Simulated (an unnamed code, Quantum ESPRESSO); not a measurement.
# Equation of state of rock salt CaO

How stiff is rock salt CaO under hydrostatic load? Each row relaxes cell and atoms at a set pressure. The phase is followed to these pressures whether or not it stays the stable one.

Calculated with the unnamed code, PBEsol, PAW files of the set soft_1, cutoff 600 eV, Fermi–Dirac smearing 0.02 eV, k-mesh 10×10×10, no spin polarisation, no spin-orbit coupling.

Reference cell, relaxed at zero pressure with PBEsol (Fm-3m): a = 3.3706 Å, b = 3.3706 Å, c = 3.3706 Å, α = 60.00°, β = 60.00°, γ = 60.00°.

```
atom       x       y       z
  Ca  0.0000  0.0000  0.0000
   O  0.5000  0.5000  0.5000
```

| V (Å³/atom) | V/V0 | P (GPa) | E − E0 (meV/atom) |
| --- | --- | --- | --- |
| 14.0589 | 1.0384 | −4.006 | 6.7 |
| 12.5787 | 0.9291 | 9.982 | 28.0 |
| 12.2079 | 0.9017 | 14.998 | 56.8 |
| 11.8869 | 0.8780 | 20.000 | 91.7 |
| 11.3501 | 0.8383 | 30.001 | 174.8 |

V0 = 13.5388 Å³ an atom, where the residual pressure P0 is +0.001 GPa. **Question.** Fit the Birch–Murnaghan law and give the pressure and the energy at V = 13.0122 Å³ an atom, a row left out above.

With the Eulerian strain f = ½[(V0/V)^(2/3) − 1] and F = (P − P0)/[3f(1 + 2f)^(5/2)], the third-order law is the line F = B0 + (3/2) B0 (B′ − 4) f.

```
       f  F (GPa)
 0.06237   119.50
 0.04531   118.44
 0.03571   117.81
 0.02513   117.12
−0.01241   114.62
```

A straight line through the 5 rows: the means are 0.03122 for f and 117.5 for F, Σ(Δx)² = 0.00313 and ΣΔxΔy = 0.2049, so the slope is 0.2049/0.00313 = 65.472 and the intercept 117.5 − (65.472)(0.03122) = 115.45.

Hence B0 = 115.5 GPa and B′ = 4 + (65.5)/(1.5 × 115.5) = 4.38. For the withheld volume f = 0.01340, F = 116.33 GPa and P = 5.00 GPa. The run itself gives 5.00 GPa, so the estimate misses by 0.00 GPa, a rounding's worth.

Integrating the same law gives E − E0 = (9/2) B0 V0 f²[1 + (B′ − 4) f] + P0(V0 − V), with 1 GPa Å³ = 6.2415 meV: 7.9 meV an atom. The run itself gives 7.9 meV, so the estimate misses by 0.0 meV, a rounding's worth.

The same fit over all rows at other levels or in other programs gives B0 = 116 GPa with PBEsol (Quantum ESPRESSO, GBRV).

Measured volume: 13.917 Å³ an atom (doi:10.1039/b820173k, 298 K), so V0 is −2.7 % off. A stiffness follows the volume as d ln B/d ln V = −B′, which moves B0 by about −11 % when it is taken at the measured volume.

The calculation is for a static lattice, while measurements hold thermal and zero-point motion.

Wall times in the study that this comes from, which may hold more runs than are used here (PBEsol, CaO, 2 atoms, k-mesh 10×10×10), on shared hosts:

| program | run | cutoff | hardware | runs | wall time |
| --- | --- | --- | --- | --- | --- |
| unnamed code | cell relaxation | 600 eV | 4 threads of Arm Neoverse V1 | 1 | 2.5 s |
| unnamed code | cell relaxation and bands | 600 eV | 4 threads of Arm Neoverse V1 | 7 | 2.8 to 3.7 s each |

[Logs are printed without paths, hosts, clocks, repeated set-up lines and the standing remarks that a program may print on its own settings, such as how far it seeks lower states.]

[This study's Quantum ESPRESSO runs used version 7.5.]
